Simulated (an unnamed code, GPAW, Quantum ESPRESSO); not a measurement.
# Bands by layer and vacuum level of the (111) face of bcc Li (12-atom slab), part 3 of 6

How far below the vacuum do the levels of the (111) face of bcc Li (12-atom slab) lie, and where along the normal do they sit?

unnamed code, Quantum ESPRESSO 7.5 and GPAW 26.7.0; DFT, PBE, plane-wave PAW, default files, scalar-relativistic (the session's first sound run).

So far, work function, upper face (eV): step 3 (relaxing the atoms) 2.93.

**4. Bands by layer (continued)**

The planar mean, electrostatic potential oscillates, so the rows of the table below give means over windows of 1 Å about each position, cut where the curve ends. Its maxima inside the range that stand out by 2 % of the span (Å: eV): 7.2: -0.296, 9.1: -0.234, 10.0: -0.269, 11.0: -0.364, 12.1: -0.375, 13.1: -0.364, 14.2: -0.269, 15.1: -0.234, 17.0: -0.296. Its minima: 6.7: -0.685, 8.0: -1.42, 9.5: -0.673, 10.6: -0.738, 11.6: -0.760, 12.5: -0.760, 13.6: -0.738, 14.6: -0.673, 16.1: -1.42, 17.4: -0.685.

From the Fermi level. Planar mean, electrostatic potential against z; means over each step:

| z (Å) | planar mean, electrostatic potential (eV) |
| --- | --- |
| 0 | 2.91 |
| 1 | 2.91 |
| 2 | 2.91 |
| 3 | 2.90 |
| 4 | 2.85 |
| 5 | 2.54 |
| 6 | 0.968 |
| 7 | -0.519 |
| 8 | -1.25 |
| 9 | -0.510 |
| 10 | -0.460 |
| 11 | -0.537 |
| 12 | -0.555 |
| 13 | -0.544 |
| 14 | -0.470 |
| 15 | -0.465 |
| 16 | -1.24 |
| 17 | -0.577 |
| 18 | 0.591 |
| 19 | 2.43 |
| 20 | 2.83 |
| 21 | 2.90 |
| 22 | 2.91 |
| 23 | 2.91 |

The broadened DOS, unweighted empty DOS by E, zero at the Fermi level; read off at these points:

| E (eV) | broadened DOS, unweighted empty DOS (states/eV/cell) |
| --- | --- |
| -0.93 | 4.9e-5 |
| -0.72 | 0.00225 |
| -0.62 | 0.0111 |
| -0.42 | 0.149 |
| -0.33 | 0.410 |
| -0.12 | 1.81 |
| -0.03 | 2.97 |
| 0.17 | 5.36 |
| 0.28 | 6.17 |
| 0.47 | 6.85 |
| 0.57 | 6.89 |
| 0.78 | 6.70 |
| 0.88 | 6.51 |
| 1.07 | 6.02 |
| 1.18 | 5.79 |
| 1.38 | 5.47 |
| 1.48 | 5.38 |
| 1.68 | 5.31 |
| 1.77 | 5.24 |
| 1.98 | 4.96 |
| 2.08 | 4.91 |
| 2.27 | 5.33 |
| 2.38 | 5.60 |
| 2.48 | 5.69 |
| 2.58 | 5.56 |
| 2.67 | 5.29 |
| 2.88 | 4.90 |
| 2.98 | 4.96 |
| 3.17 | 5.77 |
| 3.27 | 6.51 |
| 3.48 | 8.16 |

Recipe: projected DOS times atomic cross section and asymmetry factor (unpolarised light, 54.7° from the beam), occupied states only, Fermi edge at 20 K, a Lorentzian width of 0.2 eV growing by 0 eV per eV of binding energy, and a resolution of 0.35 eV. Each atom is damped by exp[−depth/(λ cos θ)], θ = 0° from the normal, λ from the universal curve. Curves are cut 10 eV under the photon energy, above any shell that the free atom's threshold puts out of reach, or at the lower edge of the window: 5.2 eV at 21.2 eV, 5.2 eV at 100 eV, 5.2 eV at 1486.7 eV and 5.2 eV at 5950 eV. A star in tables and legends marks shells that hold the states left over by the projection (9.0 % of the filled ones), a stand-in for orbitals that the files don't project on. Matrix elements of the solid and inelastic losses aren't modelled, nor non-dipole terms, which matter above 3 keV.

Share of each shell in the spectrum's area (%), by photon energy:

| shell | 21.2 eV | 100 eV | 1486.7 eV | 5950 eV |
| --- | --- | --- | --- | --- |
| Li 2s | 98.4 | 99.6 | 100.0 | 100.0 |
| Li 2p* | 1.6 | 0.4 | 0.0 | 0.0 |

Cross sections used, in Mb an electron:

| shell | 21.2 eV | 100 eV | 1486.7 eV | 5950 eV |
| --- | --- | --- | --- | --- |
| Li 2s | 0.47 | 0.018 | 1.1e-5 | 1.3e-7 |
| Li 2p* | 0.075 | 8.0e-4 | 3.3e-8 | 9.6e-11 |

Regions along c: top from 15.2 to 21.6 Å, middle from 9.7 to 14.5 Å.

States with weight above 0.08 nearest the zero at K of the zone, within the window kept, -3.3 to 3.6 eV (levels that the program groups as degenerate share a row):

| E (eV) | weight, total | weight, top | weight, middle |
| --- | --- | --- | --- |
| -1.31 | 1.00 | 0.14 | 0.57 |
| -1.31 | 2.00 | 0.30 | 1.14 |
| -0.91 | 2.00 | 0.62 | 0.45 |
| -0.90 | 1.00 | 0.29 | 0.19 |
| -0.14 | 2.00 | 0.59 | 0.78 |
| -0.10 | 1.00 | 0.25 | 0.45 |
| 0.72 | 2.00 | 0.49 | 0.85 |
| 1.05 | 1.00 | 0.38 | 0.16 |
| 1.41 | 1.00 | 0.34 | 0.19 |
| 2.37 | 2.00 | 0.89 | 0.12 |

States with weight above 0.08 nearest the zero at Γ of the zone, within the window kept, -3.3 to 3.6 eV (levels that the program groups as degenerate share a row):

| E (eV) | weight, total | weight, top | weight, middle |
| --- | --- | --- | --- |
| -2.19 | 1.00 | 0.32 | 0.35 |
| -1.25 | 1.00 | 0.29 | 0.34 |
| -0.28 | 1.00 | 0.33 | 0.22 |
| 0.81 | 1.00 | 0.36 | 0.26 |
| 1.78 | 1.00 | 0.31 | 0.18 |
| 2.34 | 2.00 | 0.33 | 1.08 |
| 2.45 | 2.00 | 0.31 | 1.09 |
| 2.78 | 2.00 | 0.66 | 0.42 |
| 2.81 | 1.00 | 0.31 | 0.17 |
| 2.88 | 1.00 | 0.13 | 0.09 |

States with weight above 0.08 nearest the zero at M of the zone, within the window kept, -3.3 to 3.6 eV (levels that the program groups as degenerate share a row):

| E (eV) | weight, total | weight, top | weight, middle |
| --- | --- | --- | --- |
| -1.41 | 1.00 | 0.32 | 0.22 |
| -1.40 | 1.00 | 0.30 | 0.20 |
| -0.65 | 1.00 | 0.32 | 0.34 |
| -0.63 | 1.00 | 0.27 | 0.44 |
| 0.17 | 1.00 | 0.25 | 0.42 |
| 0.41 | 1.00 | 0.15 | 0.56 |
| 0.41 | 1.00 | 0.33 | 0.26 |
| 0.88 | 1.00 | 0.33 | 0.18 |
| 1.17 | 1.00 | 0.32 | 0.23 |
| 1.76 | 1.00 | 0.38 | 0.15 |

The largest force component on a free atom is 0.020 eV/Å, so the atoms are at rest for these settings too. At the Fermi level the DOS is 6.05 states/eV a cell.

**5. Quantum ESPRESSO: self-consistent run**

This step: DFT, PBE, plane waves, ultrasoft GBRV pseudopotentials, scalar-relativistic (Quantum ESPRESSO 7.5).

The main run's cell is run in Quantum ESPRESSO, with other potentials, to see which digits hang on the program.

Input file scf.in:

```
&control
  calculation = 'scf'
  prefix = 'pes'
  outdir = './tmp'
  pseudo_dir = './pp'
  tprnfor = .true.
/
&system
  ibrav = 0
  nat = 12
  ntyp = 1
  ecutwfc = 40.0
  ecutrho = 200.0
  occupations = 'smearing'
  nbnd = 35
  smearing = 'fd'
  degauss = 0.00367
/
&electrons
  conv_thr = 7.2e-08
  mixing_beta = 0.3
  electron_maxstep = 120
  mixing_mode = 'local-TF'
/
ATOMIC_SPECIES
Li 6.9400 li_pbe_v1.4.uspp.F.UPF
CELL_PARAMETERS angstrom
 4.962899654 0.000000000 0.000000000
 2.481449827 4.297997177 0.000000000
 0.000000000 0.000000000 24.143524148
ATOMIC_POSITIONS crystal
Li 0.000000000 -0.000000000 0.727202591
Li 0.333333333 0.333333333 0.680702906
Li 0.666666667 0.666666667 0.649966900
Li -0.000000000 0.000000000 0.605477121
Li 0.333333333 0.333333333 0.562939091
Li 0.666666667 0.666666667 0.520979697
Li 0.000000000 0.000000000 0.479020303
Li 0.333333333 0.333333333 0.437060909
Li 0.666666667 0.666666667 0.394522879
Li 0.000000000 -0.000000000 0.350033100
Li 0.333333333 0.333333333 0.319297094
Li 0.666666667 0.666666667 0.272797409
K_POINTS automatic
12 12 1 0 0 0
```

Run with:

```console
$ OMP_NUM_THREADS=1 mpirun -n 4 pw.x -nk 4 -in scf.in > scf.out
```

Numbers of over 12 decimals in the logs are rounded to 6 here.

What it wrote:

```text
Program PWSCF v.7.5 starts

     This program is part of the open-source Quantum ESPRESSO suite
     for quantum simulation of materials; please cite
         "P. Giannozzi et al., J. Phys.:Condens. Matter 21 395502 (2009);
         "P. Giannozzi et al., J. Phys.:Condens. Matter 29 465901 (2017);
         "P. Giannozzi et al., J. Chem. Phys. 152 154105 (2020);
          URL
     in publications or presentations arising from this work. More details at

     Parallel version (MPI & OpenMP), running on       4 processor cores
     Number of MPI processes:                 4
     Threads/MPI process:                     1

     MPI processes distributed on     1 nodes
     211615 MiB available memory on the printing compute node when the environment starts

     Current dimensions of program PWSCF are:
     Max number of different atomic species (ntypx) = 10
     Max number of k-points (npk) =  40000
     Max angular momentum in pseudopotentials (lmaxx) =  4
     Message from routine setup:
     using ibrav=0 with symmetry is DISCOURAGED, use correct ibrav instead

     K-points division:     npool     =       4
     Subspace diagonalization in iterative solution of the eigenvalue problem:
     a serial algorithm will be used

     G-vector sticks info
     --------------------
     sticks:   dense  smooth     PW     G-vecs:    dense   smooth      PW
     Sum        1213     955    283               165769   118737   18765

     Using Slab Decomposition

     bravais-lattice index     =            0
     lattice parameter (alat)  =       9.3785  a.u.
     unit-cell volume          =    3475.3527 (a.u.)^3
     number of atoms/cell      =           12
     number of atomic types    =            1
     number of electrons       =        36.00
     number of Kohn-Sham states=           35
     kinetic-energy cutoff     =      40.0000  Ry
     charge density cutoff     =     200.0000  Ry
     scf convergence threshold =      7.2E-08
     mixing beta               =       0.3000
     number of iterations used =            8  local-TF  mixing
     Exchange-correlation=  SLA  PW   PBX  PBC
                           (   1   4   3   4   0   0   0)

     celldm(1)=   9.378521  celldm(2)=   0.000000  celldm(3)=   0.000000
     celldm(4)=   0.000000  celldm(5)=   0.000000  celldm(6)=   0.000000

     crystal axes: (cart. coord. in units of alat)
               a(1) = (   1.000000   0.000000   0.000000 )
               a(2) = (   0.500000   0.866025   0.000000 )
               a(3) = (   0.000000   0.000000   4.864802 )

     reciprocal axes: (cart. coord. in units 2 pi/alat)
               b(1) = (  1.000000 -0.577350  0.000000 )
               b(2) = (  0.000000  1.154701  0.000000 )
               b(3) = (  0.000000  0.000000  0.205558 )

     PseudoPot. # 1 for Li read from file:
     ./pp/li_pbe_v1.4.uspp.F.UPF
     Pseudo is Ultrasoft, Zval =  3.0
     Generated by new atomic code, or converted to UPF format
     Using radial grid of  751 points,  5 beta functions with:
                l(1) =   0
                l(2) =   0
                l(3) =   0
                l(4) =   1
                l(5) =   1
     Q(r) pseudized with 10 coefficients,  rinner =    1.150   1.150   1.150

     atomic species   valence    mass     pseudopotential
     Li                3.00     6.94000     Li( 1.00)

     12 Sym. Ops., with inversion, found ( 6 have fractional translation)

   Cartesian axes

     site n.     atom                  positions (alat units)
         1        Li     tau(   1) = (   0.0000000   0.0000000   3.5376966  )
         2        Li     tau(   2) = (   0.5000000   0.2886751   3.3114849  )
         3        Li     tau(   3) = (   1.0000000   0.5773503   3.1619603  )
         4        Li     tau(   4) = (   0.0000000   0.0000000   2.9455263  )
         5        Li     tau(   5) = (   0.5000000   0.2886751   2.7385872  )
         6        Li     tau(   6) = (   1.0000000   0.5773503   2.5344631  )
         7        Li     tau(   7) = (   0.0000000   0.0000000   2.3303389  )
         8        Li     tau(   8) = (   0.5000000   0.2886751   2.1262148  )
         9        Li     tau(   9) = (   1.0000000   0.5773503   1.9192757  )
        10        Li     tau(  10) = (   0.0000000   0.0000000   1.7028417  )
        11        Li     tau(  11) = (   0.5000000   0.2886751   1.5533171  )
        12        Li     tau(  12) = (   1.0000000   0.5773503   1.3271054  )

     number of k points=    19  Fermi-Dirac smearing, width (Ry)=  0.0037
                       cart. coord. in units 2pi/alat
        k(    1) = (   0.0000000   0.0000000   0.0000000), wk =   0.0138889
        k(    2) = (   0.0000000   0.0962250   0.0000000), wk =   0.0833333
        k(    3) = (   0.0000000   0.1924501   0.0000000), wk =   0.0833333
        k(    4) = (   0.0000000   0.2886751   0.0000000), wk =   0.0833333
        k(    5) = (   0.0000000   0.3849002   0.0000000), wk =   0.0833333
        k(    6) = (   0.0000000   0.4811252   0.0000000), wk =   0.0833333
        k(    7) = (   0.0000000  -0.5773503   0.0000000), wk =   0.0416667
        k(    8) = (   0.0833333   0.1443376   0.0000000), wk =   0.0833333
        k(    9) = (   0.0833333   0.2405626   0.0000000), wk =   0.1666667
        k(   10) = (   0.0833333   0.3367877   0.0000000), wk =   0.1666667
        k(   11) = (   0.0833333   0.4330127   0.0000000), wk =   0.1666667
        k(   12) = (   0.0833333  -0.6254628   0.0000000), wk =   0.1666667
        k(   13) = (   0.1666667   0.2886751   0.0000000), wk =   0.0833333
        k(   14) = (   0.1666667   0.3849002   0.0000000), wk =   0.1666667
        k(   15) = (   0.1666667  -0.6735753   0.0000000), wk =   0.1666667
        k(   16) = (   0.1666667  -0.5773503   0.0000000), wk =   0.0833333
        k(   17) = (   0.2500000  -0.7216878   0.0000000), wk =   0.0833333
        k(   18) = (   0.2500000  -0.6254628   0.0000000), wk =   0.1666667
        k(   19) = (   0.3333333  -0.5773503   0.0000000), wk =   0.0277778

     Dense  grid:   165769 G-vectors     FFT dimensions: (  45,  45, 216)

     Smooth grid:   118737 G-vectors     FFT dimensions: (  45,  45, 192)

     Initial potential from superposition of free atoms

     starting charge      30.5911, renormalised to      36.0000

     negative rho (up, down):  1.540E-04 0.000E+00
     Starting wfcs are   60 randomized atomic wfcs

[...]
estimated scf accuracy    <       0.00009233 Ry

     iteration #  9     ecut=    40.00 Ry     beta= 0.30
     Davidson diagonalization with overlap
     ethr =  2.56E-07,  avg # of iterations =  1.9

     total energy              =    -173.56046706 Ry
     estimated scf accuracy    <       0.00004140 Ry

     iteration # 10     ecut=    40.00 Ry     beta= 0.30
     Davidson diagonalization with overlap
     ethr =  1.15E-07,  avg # of iterations =  1.9

     total energy              =    -173.56047286 Ry
     estimated scf accuracy    <       0.00000731 Ry

     iteration # 11     ecut=    40.00 Ry     beta= 0.30
     Davidson diagonalization with overlap
     ethr =  2.03E-08,  avg # of iterations =  4.5

     total energy              =    -173.56047507 Ry
     estimated scf accuracy    <       0.00000143 Ry

     iteration # 12     ecut=    40.00 Ry     beta= 0.30
     Davidson diagonalization with overlap
     ethr =  3.99E-09,  avg # of iterations =  2.1

     negative rho (up, down):  2.807E-07 0.000E+00

     total energy              =    -173.56047583 Ry
     estimated scf accuracy    <       0.00000041 Ry

     iteration # 13     ecut=    40.00 Ry     beta= 0.30
     Davidson diagonalization with overlap
     ethr =  1.14E-09,  avg # of iterations =  3.8

     negative rho (up, down):  7.271E-07 0.000E+00

     total energy              =    -173.56047591 Ry
     estimated scf accuracy    <       0.00000007 Ry

     iteration # 14     ecut=    40.00 Ry     beta= 0.30
     Davidson diagonalization with overlap
     ethr =  2.01E-10,  avg # of iterations =  3.6

     negative rho (up, down):  7.598E-07 0.000E+00

     End of self-consistent calculation

          k = 0.0000 0.0000 0.0000 ( 14875 PWs)   bands (ev):

   -48.5957 -48.5957 -47.8400 -47.8400 -47.6084 -47.6083 -47.6008 -47.5959
   -47.5867 -47.5790 -47.4764 -47.4763  -4.3247  -3.9197  -3.1684  -2.2319
    -1.2591  -0.1719   0.8077   1.3665   1.3665   1.4689   1.4689   1.7981
     1.7981   1.8388   1.9195   1.9569   1.9569   2.7391   2.7391   2.8570
     2.8570   3.2821   3.5815

          k = 0.0000 0.0962 0.0000 ( 14917 PWs)   bands (ev):

   -48.5957 -48.5957 -47.8400 -47.8400 -47.6084 -47.6082 -47.6007 -47.5959
   -47.5867 -47.5792 -47.4764 -47.4764  -4.2819  -3.8769  -3.1252  -2.1874
    -1.2156  -0.1364   0.6846   0.8140   0.8183   1.1357   1.2666   1.8151
     1.8994   1.9649   2.1250   2.1526   2.2003   2.4545   2.6231   3.1168
     3.3235   3.4152   3.4878

          k = 0.0000 0.1925 0.0000 ( 14901 PWs)   bands (ev):

   -48.5957 -48.5957 -47.8400 -47.8400 -47.6083 -47.6082 -47.6002 -47.5957
   -47.5867 -47.5797 -47.4764 -47.4764  -4.1535  -3.7487  -2.9956  -2.0542
    -1.0871  -0.1239  -0.0252   0.2896   0.3178   0.7780   0.8984   1.3030
     1.7183   1.9017   2.1164   2.2010   2.6152   2.6776   2.9193   3.0812
     3.3997   3.4022   3.6124

          k = 0.0000 0.2887 0.0000 ( 14870 PWs)   bands (ev):

   -48.5957 -48.5957 -47.8400 -47.8400 -47.6083 -47.6082 -47.5996 -47.5955
   -47.5867 -47.5805 -47.4765 -47.4765  -3.9393  -3.5349  -2.7799  -1.8341
    -0.8979  -0.8613  -0.4783  -0.0696   0.0058   0.3940   0.5172   1.1875
     1.3433   1.6272   2.0847   2.3013   2.5092   2.6820   2.6987   3.0993
     3.3661   3.6854   3.9013

          k = 0.0000 0.3849 0.0000 ( 14838 PWs)   bands (ev):

[...]
3.1955   3.4879   3.8537

          k = 0.0000 0.4811 0.0000 ( 14820 PWs)   bands (ev):

[...]
3.3459   3.5502   3.7235

          k = 0.0000-0.5774 0.0000 ( 14826 PWs)   bands (ev):

[...]
3.2536   3.6702   3.6777

          k = 0.0833 0.1443 0.0000 ( 14919 PWs)   bands (ev):

[...]
2.9655   3.5903   3.6606

          k = 0.0833 0.2406 0.0000 ( 14887 PWs)   bands (ev):

[...]
3.3568   3.5918   3.6493

          k = 0.0833 0.3368 0.0000 ( 14848 PWs)   bands (ev):

[...]
3.4650   3.5745   3.9254

          k = 0.0833 0.4330 0.0000 ( 14817 PWs)   bands (ev):

[...]
3.3596   3.4374   3.6857

          k = 0.0833-0.6255 0.0000 ( 14815 PWs)   bands (ev):

[...]
3.3216   3.5335   3.8867

          k = 0.1667 0.2887 0.0000 ( 14861 PWs)   bands (ev):

[...]
3.2808   3.5612   3.6915

          k = 0.1667 0.3849 0.0000 ( 14840 PWs)   bands (ev):

[...]
3.4830   3.7442   4.0223

          k = 0.1667-0.6736 0.0000 ( 14817 PWs)   bands (ev):

[...]
3.5638   3.7110   3.8057

          k = 0.1667-0.5774 0.0000 ( 14802 PWs)   bands (ev):

[...]
3.5153   3.8682   3.8853

          k = 0.2500-0.7217 0.0000 ( 14825 PWs)   bands (ev):

[...]
3.5908   4.0429   4.0826

          k = 0.2500-0.6255 0.0000 ( 14848 PWs)   bands (ev):

   -48.5957 -48.5957 -47.8399 -47.8399 -47.6082 -47.6082 -47.5981 -47.5950
   -47.5854 -47.5838 -47.4767 -47.4767  -2.7465  -2.3513  -2.2364  -1.8568
    -1.7525  -1.5782  -1.3443  -1.0662  -0.6688  -0.5379  -0.1808   0.3095
     0.4579   1.3554   1.4964   2.5969   2.8756   3.1313   3.4208   3.7003
     3.8993   4.0361   4.0900

          k = 0.3333-0.5774 0.0000 ( 14826 PWs)   bands (ev):

   -48.5957 -48.5957 -47.8399 -47.8399 -47.6082 -47.6082 -47.5981 -47.5949
   -47.5846 -47.5846 -47.4767 -47.4767  -2.2917  -2.2899  -2.2899  -1.8883
    -1.8883  -1.8734  -1.1199  -1.1199  -1.0824  -0.2617  -0.2617   0.0693
     0.4353   1.3934   1.3934   2.7203   2.7203   3.1831   3.6518   3.6519
     3.7403   4.3975   4.5930

     the Fermi energy is    -0.9780 ev

!    total energy              =    -173.56047587 Ry
     estimated scf accuracy    <       0.00000003 Ry
     smearing contrib. (-TS)   =      -0.00351628 Ry
     internal energy E=F+TS    =    -173.55695960 Ry

     The total energy is F=E-TS. E is the sum of the following terms:
     one-electron contribution =    -530.56384577 Ry
     hartree contribution      =     248.03537297 Ry
     xc contribution           =     -40.29692877 Ry
     ewald contribution        =     149.26844197 Ry

     convergence has been achieved in  14 iterations

     Forces acting on atoms (cartesian axes, Ry/au):

     atom    1 type  1   force =    -0.00000000   -0.00000000   -0.00075940
     atom    2 type  1   force =    -0.00000000   -0.00000000   -0.00033189
     atom    3 type  1   force =     0.00000000   -0.00000000   -0.00028915
     atom    4 type  1   force =     0.00000000    0.00000000    0.00018530
     atom    5 type  1   force =     0.00000000   -0.00000000   -0.00398211
     atom    6 type  1   force =     0.00000000    0.00000000    0.00175811
     atom    7 type  1   force =     0.00000000   -0.00000000   -0.00175811
     atom    8 type  1   force =    -0.00000000    0.00000000    0.00398211
     atom    9 type  1   force =    -0.00000000    0.00000000   -0.00018530
     atom   10 type  1   force =    -0.00000000    0.00000000    0.00028915
     atom   11 type  1   force =     0.00000000    0.00000000    0.00033189
     atom   12 type  1   force =     0.00000000    0.00000000    0.00075940

     Total force =     0.006285     Total SCF correction =     0.000051

     XML data file, charge density, pseudopotentials, collected wavefunctions

     Called by init_run:

     Called by electrons:

     Called by c_bands:

     Called by *egterg:

     Called by h_psi:

     General routines

     Parallel routines

=------------------------------------------------------------------------------=
   JOB DONE.
=------------------------------------------------------------------------------=
```

Numbers from this step:

```
free energy  : -2361.4106 eV
Fermi energy : -0.9780 eV
```

(Continued in part 4 of 6.)

[Logs are printed without paths, hosts, clocks, repeated set-up lines and the standing remarks that a program may print on its own settings, such as how far it seeks lower states.]

[Hosts, paths, dates, database ids (printed as entryN), source tags and the programs' standing remarks are cut or masked in the printed files.]

[Maps of the electrostatic potential energy from the unnamed code leave out the sawtooth potential of an applied field or a dipole correction, so their vacuum need not be flat; work functions include it.]
